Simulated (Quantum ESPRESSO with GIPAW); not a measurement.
# Working through the 27Al shielding tensor of Al4C3

A GIPAW calculation (PBEsol, plane-wave PAW, Quantum ESPRESSO with GIPAW in a patched development version; no macroscopic shape term) gives this shielding tensor, in ppm and Cartesian axes, for one Al site of Al4C3 (atom 3; AlC4; site symmetry 3m):

```
    462.50        0.00        0.00
      0.00      462.50        0.00
      0.00        0.00      402.35
```

The cell is the R-3m form of a database entry, atoms relaxed, static and at 0 K.

Reference lines, from the same functional and files: 27Al bound to N, or without O or F neighbours: δ = (541.4 − σ) / 0.839, zero at aqueous Al3+, fitted to 4 measured values, from AlCl3, AlN, AlP and KAlH4, with a scatter of 2.1 ppm r.m.s., with σ taken with the shape term of a sphere (6.2 ppm here). Kinds of site that fitted badly were split off after the misses were seen, so the scatter is that of the points kept.

**Task.** Find the isotropic shielding, the principal values, span and skew, and the reduced anisotropy and asymmetry, and turn them into shifts.

1. The isotropic value is a third of the trace: (462.50 + 462.50 + 402.35) / 3 = 442.4 ppm.

2. Line positions depend to first order on the symmetric part alone, (σ + σᵀ)/2, which here differs from the tensor by rounding at most. Less the isotropic value it is

```
     20.05        0.00        0.00
      0.00       20.05        0.00
      0.00        0.00      -40.10
```

3. For this traceless matrix D, let p = tr(D²)/6 = 402.0 and q = det(D)/2 = -8060. With φ = arccos(q / p^(3/2)) / 3 = 60.00°, the eigenvalues are 2√p cos(φ + 120°·m): 20.1, 20.1 and -40.1. So σ11 = 402.4, σ22 = 462.5 and σ33 = 462.5 ppm.

4. Span Ω = σ33 − σ11 = 60.1 ppm. Skew κ = 3(σ_iso − σ22)/Ω = -1.00.

5. In the Haeberlen order, zz is the value farthest from σ_iso (402.4), yy the nearest (462.5). The reduced anisotropy is σ_zz − σ_iso = -40.1 ppm and η = (σ_yy − σ_xx)/(σ_zz − σ_iso) = 0.00. η = 0 and κ = ±1 follow from the axis through the site.

6. On the shift scale δ = (541.4 − σ − 6.2) / 0.839: δ_iso = 110.6 ppm, δ11 = 158.4, δ22 = 86.7, δ33 = 86.7 ppm. From the shielding alone, a static powder pattern of a rigid site has its edges at δ11 and δ33 and its peak at δ22; the quadrupolar coupling of this nucleus reshapes it and can swamp it. The line's scatter, 2.1 ppm, is the least error to expect on δ_iso. The slope was fitted to isotropic values, so its use on principal values is an assumption. The sphere's term is a rough estimate taken as isotropic; its anisotropy can move the principal values by a few ppm, most in hexagonal and trigonal cells, where this build's susceptibility is unreliable.

Measured cost of this study's runs, whether or not they are used above (PBEsol, Al4C3, 7 atoms, k-mesh 10×10×10, cutoff 55 Ry), all on 4 MPI ranks of Arm Neoverse V2, shared host:

| program | run | wall time |
| --- | --- | --- |
| Quantum ESPRESSO's pw.x | SCF | 6.2 min |
| Quantum ESPRESSO's gipaw.x | NMR shieldings | 48 min |

Each time is that of one step. Some steps read the files of earlier runs, which need not all be listed here.

[Banner, clock, file and message-heading lines were taken out of the pw.x and gipaw.x logs.]

[Logs are printed without paths, hosts, clocks, repeated set-up lines and the standing remarks that a program may print on its own settings, such as how far it seeks lower states.]

[Hosts, paths, dates, database ids (printed as entryN), source tags and the programs' standing remarks are cut or masked in the printed files.]

[This study's Quantum ESPRESSO runs used a patched development version (8.0dev).]
